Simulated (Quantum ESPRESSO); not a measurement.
# CaCoO3 (Pm-3m): the Co K absorption edge, part 2 of 3

What does one-electron theory with a core hole give for the Co K edge of CaCoO3 (Pm-3m)?

Quantum ESPRESSO 7.5; X-ray absorption near-edge structure, plane-wave PAW PBEsol+U, one-electron final states by a Lanczos continued fraction.

So far. Step 2 (Ground state of the crystal): The mesh shows no gap, so the system is treated as a metal and the core electron is put at the Fermi level (neutral cell). Step 3 (Spectrum without a core hole, Co atom 1): Main maxima below 30 eV (height): 16.0 eV (2.99) and 23.5 eV (2.72). A K edge sees empty p states. The first eV above the zero hold little dipole weight, as the lowest empty bands are of d character; the main edge, of 4p character, rises through 0.6 near 11 eV above the zero.

## Step 6: Supercell with XCH, Co atom 1

Level of this step: plane-wave PAW DFT, PBEsol+U, scalar-relativistic, self-consistent field (Quantum ESPRESSO).

The holes are 5.3 Å apart. The excited electron is kept in the cell, where it fills the lowest empty states and screens the hole.

Contents of scf.in:

```
&control
   calculation='scf', prefix='x', pseudo_dir='../pp', outdir='tmp', tprnfor=.true.
/
&system
   ibrav=0, nat=10, ntyp=4, nbnd=50
   ecutwfc=51, ecutrho=360
   occupations='smearing', smearing='mv', degauss=0.015
   nspin=2
   starting_magnetization(1)=0.30
   starting_magnetization(2)=0.33
/
&electrons
   conv_thr=1.0e-07, electron_maxstep=120
   mixing_beta=0.3, mixing_mode='local-TF'
/
ATOMIC_SPECIES
Co0 1.0 Co.pbesol-n-kjpaw-1sch.UPF
Co 1.0 Co.pbesol-n-kjpaw.UPF
Ca 1.0 Ca.pbesol-spn-kjpaw.UPF
O 1.0 O.pbesol-n-kjpaw.UPF
CELL_PARAMETERS angstrom
  3.76349000 0.00000000 3.76349000
  0.00000000 3.76349000 3.76349000
  -3.76349000 -3.76349000 0.00000000
ATOMIC_POSITIONS crystal
Co0  0.00000000 0.00000000 0.00000000
Co   0.50000000 0.50000000 0.50000000
Ca   0.25000000 0.25000000 0.75000000
Ca   0.75000000 0.75000000 0.25000000
O    0.25000000 0.25000000 0.25000000
O    0.75000000 0.75000000 0.75000000
O    0.75000000 0.25000000 0.75000000
O    0.25000000 0.75000000 0.25000000
O    0.25000000 0.75000000 0.75000000
O    0.75000000 0.25000000 0.25000000
K_POINTS automatic
6 6 6 0 0 0
HUBBARD (ortho-atomic)
U Co0-3d 5
U Co-3d 5
```

On the command line:

```
$ OMP_NUM_THREADS=1 mpirun --oversubscribe --bind-to none -np 4 pw.x -nk 4 -in scf.in > scf.out
```

The program printed:

```text
     [... banner and references ...]
[banner, memory and clock lines left out]
using ibrav=0 with symmetry is DISCOURAGED, use correct ibrav instead

     G-vector sticks info

     bravais-lattice index     =            0
     lattice parameter (alat)  =      10.0578  a.u.
     unit-cell volume          =     719.4471 (a.u.)^3
     number of atoms/cell      =           10
     number of atomic types    =            4
     number of electrons       =        75.00
     number of Kohn-Sham states=           50
     kinetic-energy cutoff     =      51.0000  Ry
     charge density cutoff     =     360.0000  Ry
     scf convergence threshold =      1.0E-07
     mixing beta               =       0.3000
     number of iterations used =            8  local-TF  mixing
     Exchange-correlation= SLA  PW   PSX  PSC
                           (   1   4  10   8   0   0   0)
     Hubbard projectors: ortho-atomic
     Hubbard parameters of DFT+U (Dudarev formulation) in eV:
     U(Co0-3d) =  5.0000
     U(Co-3d) =  5.0000

     Internal variables: lda_plus_u =T, lda_plus_u_kind = 0

     Internal variables: orbital_resolved =F, hub_pot_fix =F, apply_U = F

     celldm(1)=  10.057838  celldm(2)=   0.000000  celldm(3)=   0.000000
     celldm(4)=   0.000000  celldm(5)=   0.000000  celldm(6)=   0.000000

     crystal axes: (cart. coord. in units of alat)
               a(1) = (   0.707107   0.000000   0.707107 )
               a(2) = (   0.000000   0.707107   0.707107 )
               a(3) = (  -0.707107  -0.707107   0.000000 )

     reciprocal axes: (cart. coord. in units 2 pi/alat)
[...]
1.5276   1.5276   1.5276   1.6993   3.3693   3.3693   3.3693   4.1026
     4.1026   4.1026   4.8749   4.8749   6.7274   6.7274   6.7274   7.2341
     7.2341   7.2341   7.8712   7.8712   7.8712   8.4650   8.4650   8.4650
    10.9285  10.9285  13.7199  13.7200  14.6514  14.9452  14.9452  14.9452
    15.3766  15.3781

     [... bands of 31 further k-points ...]

     the Fermi energy is     8.6573 ev

!    total energy              =    -831.41928224 Ry
     total all-electron energy =     -8619.078898 Ry
     estimated scf accuracy    <       0.00000009 Ry
     smearing contrib. (-TS)   =       0.00011513 Ry
     internal energy E=F+TS    =    -831.41939737 Ry

     The total energy is F=E-TS. E is the sum of the following terms:
     one-electron contribution =     -99.88802417 Ry
     hartree contribution      =     111.34961168 Ry
     xc contribution           =    -134.51969458 Ry
     ewald contribution        =    -384.52660481 Ry
     Hubbard energy            =       0.39948295 Ry
     one-center paw contrib.   =    -324.23416844 Ry

     total magnetization       =     4.84 Bohr mag/cell
     absolute magnetization    =     5.07 Bohr mag/cell

     convergence has been achieved in  21 iterations

     Forces acting on atoms (cartesian axes, Ry/au):

     atom    1 type  1   force =     0.00000000   -0.00000000   -0.00000000
     atom    2 type  2   force =     0.00000000    0.00000000    0.00000000
     atom    3 type  3   force =     0.00000000    0.00000000    0.00000000
[...]
atom    9 type  4   force =     0.00429774    0.00000000   -0.00000000
     atom   10 type  4   force =    -0.00429774   -0.00000000    0.00000000

     Total force =     0.010527     Total SCF correction =     0.000372

     XML data file, charge density, pseudopotentials, collected wavefunctions

Note: The following floating-point exceptions are signalling: IEEE_DENORMAL
Note: The following floating-point exceptions are signalling: IEEE_DENORMAL
```

Run time: 91 s. Hardware: 4 MPI ranks of Intel Xeon 6975P-C (Granite Rapids), shared host; peak memory 0.24 GiB.

Energy with the hole: -117268.542 eV, cores included.

## Step 7: Spectrum with XCH, Co atom 1

The Lanczos recursion gives the spectrum without computing empty bands; each polarisation needs a run of its own on the full k mesh. xe0 is set between filled and empty states, and states below it are cut, here at the Fermi level, which holds the excited electron. The file of filecore holds the core orbital, taken from the hole-free data set.

Contents of xspectra.in:

```
&input_xspectra
   calculation='xanes_dipole', edge='K'
   prefix='x', outdir='tmp', xiabs=1, xe0=8.6573
   xonly_plot=.false., x_save_file='xanes.sav'
   xniter=3000, xcheck_conv=20, xerror=0.005
   xcoordcrys=.false., xepsilon(1)=1, xepsilon(2)=0, xepsilon(3)=0
/
&plot
   xnepoint=413, xemin=-10, xemax=45, terminator=.true., cut_occ_states=.true.
   xgamma=0.4
/
&pseudos
   filecore='../Co.wfc'
/
&cut_occ
   cut_desmooth=0.1, cut_stepl=0.05, cut_stepu=0.05, cut_ierror=1e-5
/
6 6 6 0 0 0
```

On the command line:

```
$ OMP_NUM_THREADS=1 mpirun --oversubscribe --bind-to none -np 4 xspectra.x -nk 4 -in xspectra.in > xspectra.out
```

The program printed:

```text
     [... banner and references ...]
Reading input_file

     calculation: xanes_dipole

     xepsilon  [cartesian coordinates]:   1.000000   0.000000   0.000000

     xonly_plot: FALSE
        => complete calculation: Lanczos + spectrum plot

     filecore (core-wavefunction file): ../Co.wfc

     main plot parameters:
        cut_occ_states: TRUE
        gamma_mode:  constant
        -> using xgamma [eV]:  0.40
        xemin [eV]: -10.00
        xemax [eV]:  45.00
        xnepoint:  413
        xe0 [eV]:   8.657300 (energy zero read in input file)

     WARNING: variable ef_r is obsolete

                      Reading SCF save directory: x.save

     tmp/x.save/

     Exchange-correlation= PBESOL
                           (   1   4  10   8   0   0   0)

     G-vector sticks info

                           Getting the Fermi energy

     From SCF save directory (spin polarized work):
        ehomo [eV]:    9.0043 (highest occupied level:max of up and down)
        elumo [eV]:    9.0468 (lowest occupied level:min of up and down)
        ef    [eV]:    9.0043

     -> ef (in eV) will be written in x_save_file

                           Energy zero of the spectrum

     -> ef will NOT be used as energy zero of the spectrum
       (because xe0 read in input file)

     G-vector sticks info

     bravais-lattice index     =            0
     lattice parameter (alat)  =      10.0578  a.u.
     unit-cell volume          =     719.4471 (a.u.)^3
     number of atoms/cell      =           10
     number of atomic types    =            4
     number of electrons       =        75.00
     number of Kohn-Sham states=           50
     kinetic-energy cutoff     =      51.0000  Ry
     charge density cutoff     =     360.0000  Ry
     Exchange-correlation= PBESOL
                           (   1   4  10   8   0   0   0)
     Hubbard projectors: ortho-atomic
     Hubbard parameters of DFT+U (Dudarev formulation) in eV:
     U(Co0-3d) =  5.0000
     U(Co-3d) =  5.0000

     Internal variables: lda_plus_u =T, lda_plus_u_kind = 0

     Internal variables: orbital_resolved =F, hub_pot_fix =F, apply_U = F

     celldm(1)=  10.057838  celldm(2)=   0.000000  celldm(3)=   0.000000
     celldm(4)=   0.000000  celldm(5)=   0.000000  celldm(6)=   0.000000

     crystal axes: (cart. coord. in units of alat)
               a(1) = (   0.707107   0.000000   0.707107 )
               a(2) = (   0.000000   0.707107   0.707107 )
               a(3) = (  -0.707107  -0.707107   0.000000 )

     reciprocal axes: (cart. coord. in units 2 pi/alat)
               b(1) = (  0.707107 -0.707107  0.707107 )
               b(2) = ( -0.707107  0.707107  0.707107 )
               b(3) = ( -0.707107 -0.707107  0.707107 )

     PseudoPot. #1 for Co:     Pseudo is Projector augmented-wave + core cor, Zval = 10.0

     PseudoPot. #2 for Co:     Pseudo is Projector augmented-wave + core cor, Zval =  9.0

     PseudoPot. #3 for Ca:     Pseudo is Projector augmented-wave + core cor, Zval = 10.0

     ../pp/O.pbesol-n-kjpaw.UPF
     Pseudo is Projector augmented-wave + core cor, Zval =  6.0
     Shape of augmentation charge: PSQ
     Using radial grid of 1095 points,  4 beta functions with:
                l(1) =   0
                l(2) =   0
                l(3) =   1
                l(4) =   1
     Q(r) pseudized with 0 coefficients

     atomic species   valence    mass     pseudopotential
     Co0              10.00     1.00000     Co( 1.00)
     Co                9.00     1.00000     Co( 1.00)
     Ca               10.00     1.00000     Ca( 1.00)
     O                 6.00     1.00000     O ( 1.00)

     Starting magnetic structure
     atomic species   magnetization
     Co0             0.300
     Co              0.330
     Ca              0.000
     O               0.000

     48 Sym. Ops., with inversion, found

   Cartesian axes

     site n.     atom                  positions (alat units)
         1        Co0    tau(   1) = (   0.0000000   0.0000000   0.0000000  )
[...]
eigenvectors (columns):
[...]
occupation matrix ns (before diag.):
[...]
-0.000 -0.000  0.527  0.000  0.000
       0.000  0.000  0.000  0.326 -0.000
       0.000  0.000  0.000 -0.000  0.527

     Number of occupied Hubbard levels =   15.1309

     Atomic wfc used for Hubbard projectors are orthogonalized

     Starting wfcs are   58 atomic wfcs
     Checking if some PAW data can be deallocated...

               Reading core wavefunction file for the absorbing atom

     ../Co.wfc successfully read

                              Attributing the PAW radii
                     for the absorbing atom [units: Bohr radius]

        PAW proj 1: r_paw(l= 0)= 3.30  (1.5*r_cut)
        PAW proj 2: r_paw(l= 0)= 3.30  (1.5*r_cut)
        PAW proj 3: r_paw(l= 1)= 3.30  (1.5*r_cut)
        PAW proj 4: r_paw(l= 1)= 3.30  (1.5*r_cut)
        PAW proj 5: r_paw(l= 2)= 2.70  (1.5*r_cut)
        PAW proj 6: r_paw(l= 2)= 2.70  (1.5*r_cut)

        NB: The calculation will not necessary use all these r_paw values.
            - For a edge in the electric-dipole approximation,
              only the r_paw(l=1) values are used.
            - For a K edge in the electric-quadrupole approximation,
              only the r_paw(l=2) values are used.

            - For a L2 or L3 edge in the electric-quadrupole approximation,

              all projectors (s, p and d) are used.

                          Starting XANES calculation
                     in the electric dipole approximation

     Method of calculation based on the Lanczos recursion algorithm
        - STEP 1: Construction of a kpoint-dependent Lanczos basis,
          in which the Hamiltonian is tridiagonal (each 'iter'
          corresponds to the calculation of one more Lanczos vector)
        - STEP 2: Calculation of the cross-section as a continued fraction
          averaged over the k-points.

     ... Begin STEP 1 ...

        Radial transition matrix element(s) used in the calculation of the
        initial vector of the Lanczos basis (|tilde{phi}_abs> normalized)
        | For PAW proj. (l=1) #1: radial matrix element =   0.004263219
        | For PAW proj. (l=1) #2: radial matrix element =   0.008317717

NB: the   108 k-point are not all listed below because npool=  4
        |-------------------------------------------------------------
        ! k-point #     1:  ( 0.0000,  0.0000,  0.0000),  0.0046,   1
        |-------------------------------------------------------------
 okvan= T
        |   Norm of the initial Lanczos vector: 0.60714959E-02
        |   Estimated error at iter     20:   1.01098959
        |   Estimated error at iter     40:   0.72474934
        |   Estimated error at iter     60:   0.41136977
        |   Estimated error at iter     80:   0.27502882
        |   Estimated error at iter    100:   0.02669581
        !   => CONVERGED at iter    120 with error=  0.00003914
        |-------------------------------------------------------------
        ! k-point #     2:  (-0.1179, -0.1179,  0.1179),  0.0046,   1
        |-------------------------------------------------------------
 okvan= T
        |   Norm of the initial Lanczos vector: 0.60714928E-02
[...]
!   => CONVERGED at iter    400 with error=  0.00422276
        |-------------------------------------------------------------
     [... 105 further k-points ...]
        ! k-point #   108:  (-0.9428, -0.2357,  1.4142),  0.0046,   1
        |-------------------------------------------------------------
 okvan= T
        |   Norm of the initial Lanczos vector: 0.60715044E-02
[...]
|   Estimated error at iter    380:   0.01250689
        |   Estimated error at iter    400:   0.00585798
        |   Estimated error at iter    420:   0.00864465
        !   => CONVERGED at iter    440 with error=  0.00229981

     Results of STEP 1 successfully written in x_save_file
     x_save_file name:
     ->  xanes.sav
     x_save_file version:  2

     ... End STEP 1 ...

     ... Begin STEP 2 ...

     The spectrum is calculated using the following parameters:
        xe0 [eV]:    8.6573
        the occupied states are elimintate from the spectrum
        xemin [eV]: -10.00
        xemax [eV]:  45.00
        xnepoint:  413
        constant broadening parameter [eV]:    0.400
        Core level energy [eV]:  -7709.
         (from electron binding energy of neutral atoms in X-ray data booklet)

     Cross-section successfully written in xanes.dat

     ... End STEP 2 ...

                                END JOB XSpectra

Note: The following floating-point exceptions are signalling: IEEE_DENORMAL
Note: The following floating-point exceptions are signalling: IEEE_DENORMAL
Note: The following floating-point exceptions are signalling: IEEE_DENORMAL
Note: The following floating-point exceptions are signalling: IEEE_DENORMAL
```

Run time: 2.3 min. Hardware: 4 MPI ranks; peak memory 0.16 GiB; 9.4 min of CPU time.

The Co K spectrum, Co atom 1, excited-electron core hole (neutral cell) (energy from the energy zero of the input (xe0, at the border of filled and empty states); intensity scaled to a mean of 1 over the first 20 eV; folded afterwards to Lorentzian half width 0.67 eV up to 4 eV, rising linearly to 1.75 eV at 25 eV; the points at xe0, where the cut of filled states can leave a spike, are interpolated):

```csv
E (eV),intensity
-2.0,0.06
-1.4,0.07
-0.8,0.09
-0.2,0.12
0.4,0.16
1.0,0.18
1.6,0.19
2.2,0.19
2.8,0.19
3.4,0.19
4.0,0.18
4.6,0.16
5.2,0.15
5.8,0.16
6.4,0.18
7.0,0.19
7.6,0.21
8.2,0.23
8.8,0.26
9.4,0.30
10.0,0.36
10.6,0.45
11.2,0.58
11.8,0.76
12.4,0.95
13.0,1.16
13.6,1.41
14.2,1.78
14.8,2.23
15.4,2.66
16.0,2.96
16.6,3.03
17.2,2.88
17.8,2.60
18.4,2.31
19.0,2.05
19.6,1.86
20.2,1.76
20.8,1.80
21.4,1.96
22.0,2.21
22.6,2.47
23.2,2.65
23.8,2.69
24.4,2.55
25.0,2.28
25.6,2.01
26.2,1.85
26.8,1.81
27.4,1.85
28.0,1.92
28.6,1.98
29.2,2.02
29.8,2.05
30.4,2.09
31.0,2.15
31.6,2.19
```

Main maxima below 30 eV (height): 16.4 eV (3.03) and 23.6 eV (2.70). 

The total-energy difference is 7728.69 eV. One term is added: -27.88 eV, since the hole is spin-paired here and a spin-polarised one costs that much less in the free atom (computed apart). The photon energy is then 7700.81 eV. The tabulated edge of the element is 7709 eV. The functional leaves an error in such absolute values: in the free atom PBEsol prices this hole 7.8 eV below PBE (computed apart), and PBE is itself good to a few eV.

## Step 8: Quadrupole spectrum with XCH, Co atom 1

Pre-edge features of transition metals can come from s→d transitions, which the dipole operator misses, so the quadrupole term is computed on the same field.

Changed against the first core-hole run: operator from dipole to quadrupole.

Contents of xspectra.in:

```
&input_xspectra
   calculation='xanes_quadrupole', edge='K'
   prefix='x', outdir='tmp', xiabs=1, xe0=8.6573
   xonly_plot=.false., x_save_file='xanes.sav'
   xniter=3000, xcheck_conv=20, xerror=0.005
   xcoordcrys=.false., xepsilon(1)=1, xepsilon(2)=0, xepsilon(3)=0
   xkvec(1)=0, xkvec(2)=1, xkvec(3)=0
/
&plot
   xnepoint=226, xemin=-8, xemax=22, terminator=.true., cut_occ_states=.true.
   xgamma=0.4
/
&pseudos
   filecore='../Co.wfc'
/
&cut_occ
   cut_desmooth=0.1, cut_stepl=0.05, cut_stepu=0.05, cut_ierror=1e-5
/
6 6 6 0 0 0
```

The program printed:

```text
     [... banner and references ...]
Reading input_file

     calculation: xanes_qyadrupole

     xepsilon  [cartesian coordinates]:   1.000000   0.000000   0.000000

     xonly_plot: FALSE
        => complete calculation: Lanczos + spectrum plot

     filecore (core-wavefunction file): ../Co.wfc

     main plot parameters:
        cut_occ_states: TRUE
        gamma_mode:  constant
        -> using xgamma [eV]:  0.40
        xemin [eV]:  -8.00
        xemax [eV]:  22.00
        xnepoint:  226
        xe0 [eV]:   8.657300 (energy zero read in input file)

[...]
xemin [eV]:  -8.00
        xemax [eV]:  22.00
        xnepoint:  226
        constant broadening parameter [eV]:    0.400
        Core level energy [eV]:  -7709.
         (from electron binding energy of neutral atoms in X-ray data booklet)

     Cross-section successfully written in xanes.dat

     ... End STEP 2 ...

                                END JOB XSpectra

Note: The following floating-point exceptions are signalling: IEEE_DENORMAL
Note: The following floating-point exceptions are signalling: IEEE_DENORMAL
Note: The following floating-point exceptions are signalling: IEEE_DENORMAL
Note: The following floating-point exceptions are signalling: IEEE_DENORMAL
```

The job ended after 2.7 min (4 MPI ranks; peak memory 0.17 GiB; 11 min of CPU time).

Dipole and quadrupole parts on one scale (eps x, k y):

```csv
E (eV),dipole,quadrupole × 20
-3.0,0.06,0.00
-2.0,0.06,0.00
-1.0,0.08,0.00
0.0,0.13,0.02
1.0,0.18,0.00
2.0,0.19,0.00
3.0,0.19,0.00
4.0,0.18,0.00
5.0,0.15,0.00
6.0,0.16,0.00
7.0,0.19,0.01
8.0,0.22,0.00
9.0,0.27,0.00
10.0,0.36,0.00
11.0,0.53,0.00
12.0,0.82,0.00
13.0,1.16,0.01
14.0,1.65,0.01
15.0,2.38,0.02
16.0,2.96,0.03
17.0,2.95,0.03
18.0,2.50,0.04
19.0,2.05,0.06
20.0,1.78,0.05
21.0,1.84,0.02
22.0,2.21,0.03
```

(Continued in part 3 of 3.)

[Banner, clock and machine lines of the logs are left out without a mark of their own.]

[Logs are printed without paths, hosts, clocks, repeated set-up lines and the standing remarks that a program may print on its own settings, such as how far it seeks lower states.]

[Hosts, paths, dates, database ids (printed as entryN), source tags and the programs' standing remarks are cut or masked in the printed files.]

[Lists of maxima count a maximum above −3 eV only where it reaches 4 % of the highest in the window and stands out from its surroundings by 2 % of it (1.5 % where it reaches 55 %); shoulders and weaker maxima are passed over, and of the rest the first, up to two pre-edge ones and the few strongest are named.]
